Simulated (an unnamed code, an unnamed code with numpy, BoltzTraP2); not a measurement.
# Strain and the band edges of AlAs, part 2 of 2

What does a small strain do to the gap and valleys of AlAs? The cell was relaxed beforehand at this level; its volume lies 2.3 % under that of the starting entry.

unnamed code; DFT LDA, scalar-relativistic, plane waves, PAW.

So far. Step 5 (Strained cell: uniform, -0.5 %): The pressure is 1.19 GPa.

**9. Strained cell: along z, -0.5 %**

The same strain reversed: the difference of the two runs gives the linear term.

The cell differs from the one that the last finished run ended in (c 6.561 → 6.496 Å).

input.yaml

```yaml
crystal:
  lattice:
    - [3.9710127804, 0.0, 0.0]
    - [-1.9855063902, 3.4389979466, 0.0]
    - [0.0, 0.0, 6.4959368483]
  atoms:
    - { symbol: Al, position: [0.3333333333, 0.6666666667, 0.0007861102] }
    - { symbol: Al, position: [0.6666666667, 0.3333333333, 0.5007861102] }
    - { symbol: As, position: [0.3333333333, 0.6666666667, 0.3752138898] }
    - { symbol: As, position: [0.6666666667, 0.3333333333, 0.8752138898] }
kpoints:
  mp_grid: { grid: [6, 6, 4] }
hamiltonian:
  xc: lda
scf:
  occupations: { method: gaussian, width: 0.01 }
  n_extra_bands: 8
output:
  forces: true
  stress: true
  eigenvalues: true
  eigenstates:
    kpoints:
      - [0.5, 0.5, -0.371743135]
      - [0.0, 0.5, -0.371743135]
      - [0.5, 0.0, -0.371743135]
      - [0.5, 0.5, 0.0]
      - [0.0, 0.5, 0.0]
      - [0.5, 0.0, 0.0]
      - [0.0, 0.0, 0.0]
      - [0.0, 0.0, 0.0]
  write_potential: true
  volumetric_format: npy
relax:
  adjacent_minimum: "off"
  f_tol: 0.002
  max_steps: 30
```

On the command line:

```console
> dft run input.yaml --threads 2 --pin off --max-ram 5120MiB --backend cpu --events-out ev --progress --plain --runs-dir out
```

Numbers of over 12 decimals in the logs are rounded to 6 here.

Output:

```text
[...]
Crystal: 4 atoms, lattice volume = 88.710 Å³
Basis set: ecut = 420 eV, 1761 PW (Γ)
Bands: 26, of which v1, the nominal top of the filled ones, is band 18 counted from 1 (17 counted from 0)
Symmetry: 12 space group operations
[...]
k-points: 21 of 144 (time reversal used)
[...]
--- Relaxed structure (3 steps of the walk, 3 accepted, 0 SCFs on fresh bases) ---
  F+E_penalty+E_count = -10574.94959211 eV   max|allowed force component| = 4.163e-5 eV/Å
  atoms:
    - { symbol: Al, position: [0.333333, 0.666667, 0.000382179] }
    - { symbol: Al, position: [0.666667, 0.333333, 0.500382] }
    - { symbol: As, position: [0.333333, 0.666667, 0.375618] }
    - { symbol: As, position: [0.666667, 0.333333, 0.875618] }
[key lines of the parts left out:]
SCF converged after 4 iterations
Free energy (F): -10574.949592 eV
Fermi energy:    7.272150 eV
P = ⅓ Tr σ = 0.4019 GPa (4.019 kbar)
```

Wall time 6.6 s (2 threads of Arm Neoverse V2, shared host); peak memory 0.33 GiB; 13 s of CPU time.

From the run's Fermi level; bands 1 to 18 are filled. Levels at the listed points:

```tsv
k1	k2	k3	band 16 (eV)	band 17 (eV)	band 18 (eV)	band 19 (eV)	band 20 (eV)	band 21 (eV)
0.5	0.5	-0.3717	-2.793	-2.273	-2.272	0.8303	1.181	2.61
0	0.5	-0.3717	-2.793	-2.273	-2.272	0.8303	1.181	2.61
0.5	0	-0.3717	-2.793	-2.273	-2.272	0.8303	1.181	2.61
0.5	0.5	0	-3.123	-2.949	-1.734	0.8137	2.202	2.971
0	0.5	0	-3.123	-2.949	-1.734	0.8137	2.202	2.971
0.5	0	0	-3.123	-2.949	-1.734	0.8137	2.202	2.971
0	0	0	-0.9053	-0.8136	-0.8136	0.9054	1.247	3.161
0	0	0	-0.9053	-0.8136	-0.8136	0.9054	1.247	3.161
```

**10. Deformation potentials**

Levels of different cells share no zero. Differences between bands need none; single edges are taken against the potential at the nuclei and a deep semicore band.

This step: DFT LDA, scalar-relativistic, plane waves, PAW (unnamed code with numpy post-processing).

This step gave:

* modulus for uniform scaling (Voigt): 75.7 GPa
* conduction volume potential: -0.883 eV, from the deepest semicore band
* valence volume potential: -0.205 eV, from the deepest semicore band
* longitudinal constants: 135, 135, 154.1 GPa, along x, y and z of the run's Cartesian frame, ions relaxed
* effective acoustic potentials: 2.85, 3 eV, electrons and holes, as the scattering model takes them: the volume part, with a shear part where a uniaxial potential or b and d were obtained; below cubic symmetry the r.m.s. over the strain directions that were run, each counted once
* bulk modulus: 75.7 GPa
* volume deformation potential of the gap: -0.678 eV, dE_gap/dlnV
* pressure coefficient of the gap: 8.4 meV/GPa

Central differences at +-0.005; hydro per unit volume strain; mean over a degenerate set; potential at the nuclei: smooth potential under a Gaussian of 0.2 Å, mean over atoms; neither reference gives absolute potentials. Deformation, by row:

```tsv
strain	band	point	kx (Å⁻¹)	ky (Å⁻¹)	kz (Å⁻¹)	dE/d(strain), from the electrostatic potential at the nuclei (eV)	the same from the deepest semicore band (eV)	lowest branch less the mean (eV)	highest branch less the mean (eV)
hydro	conduction	(0,-0.5,0.37)	-0.791	0.457	-0.358	-0.344	-0.883	-	-
hydro	conduction	M	-0.791	0.457	0	0.912	0.373	-	-
hydro	conduction	Γ	0	0	0	-2.952	-3.491	-	-
hydro	valence	Γ	0	0	0	0.334	-0.205	0	0
xx	conduction	(0,-0.5,0.37)	-0.791	0.457	-0.358	2.353	1.738	-	-
xx	conduction	(0,-0.5,0.37)	0	-0.914	-0.358	-1.451	-2.066	-	-
xx	conduction	M	-0.791	0.457	0	2.01	1.395	-	-
xx	conduction	M	0	-0.914	0	-8.718	-9.332	-	-
xx	conduction	Γ	0	0	0	-8.037	-8.651	-	-
xx	valence	Γ	0	0	0	-0.946	-1.56	-3.092	3.092
zz	conduction	(0,-0.5,0.37)	-0.791	0.457	-0.358	-3.194	-3.583	-	-
zz	conduction	M	-0.791	0.457	0	5.831	5.442	-	-
zz	conduction	Γ	0	0	0	7.182	6.793	-	-
zz	valence	Γ	0	0	0	2.842	2.454	0	0
```

One per cent more volume, by uniform scaling, moves the gap of 1.62 eV by -7 meV.

**11. Summary of results**

- modulus for uniform scaling (Voigt): 75.7 GPa
- conduction volume potential: -0.883 eV, from the deepest semicore band
- valence volume potential: -0.205 eV, from the deepest semicore band
- longitudinal constants: 135, 135, 154.1 GPa, along x, y and z of the run's Cartesian frame, ions relaxed
- effective acoustic potentials: 2.85, 3 eV, electrons and holes, as the scattering model takes them: the volume part, with a shear part where a uniaxial potential or b and d were obtained; below cubic symmetry the r.m.s. over the strain directions that were run, each counted once
- bulk modulus: 75.7 GPa
- volume deformation potential of the gap: -0.678 eV, dE_gap/dlnV
- pressure coefficient of the gap: 8.4 meV/GPa

In words: The gap changes by -0.68 eV per unit of uniform volume strain, and by 8 meV per GPa of hydrostatic pressure. Uniform shrinking of the cell opens the gap. Differences between bands need no reference. Shifts of a single edge depend on the reference, and neither one used here is absolute. The order of the valleys is fragile: by their volume potentials in LDA the M valley drops below the k = (0, -0.5, 0.37) valley at a volume change of about -2.4 %. Spin–orbit coupling is left out, which can shift and split bands of the heavier elements. Below cubic symmetry pressure strains the axes unequally, so the pressure coefficient is built from the potentials along the axes and differs from −a/B.

[Launcher and loader lines and one remark on files are left out of these logs.]

[Logs are printed without paths, hosts, clocks, repeated set-up lines and the standing remarks that a program may print on its own settings, such as how far it seeks lower states.]

[Hosts, paths, dates, database ids (printed as entryN), source tags and the programs' standing remarks are cut or masked in the printed files.]
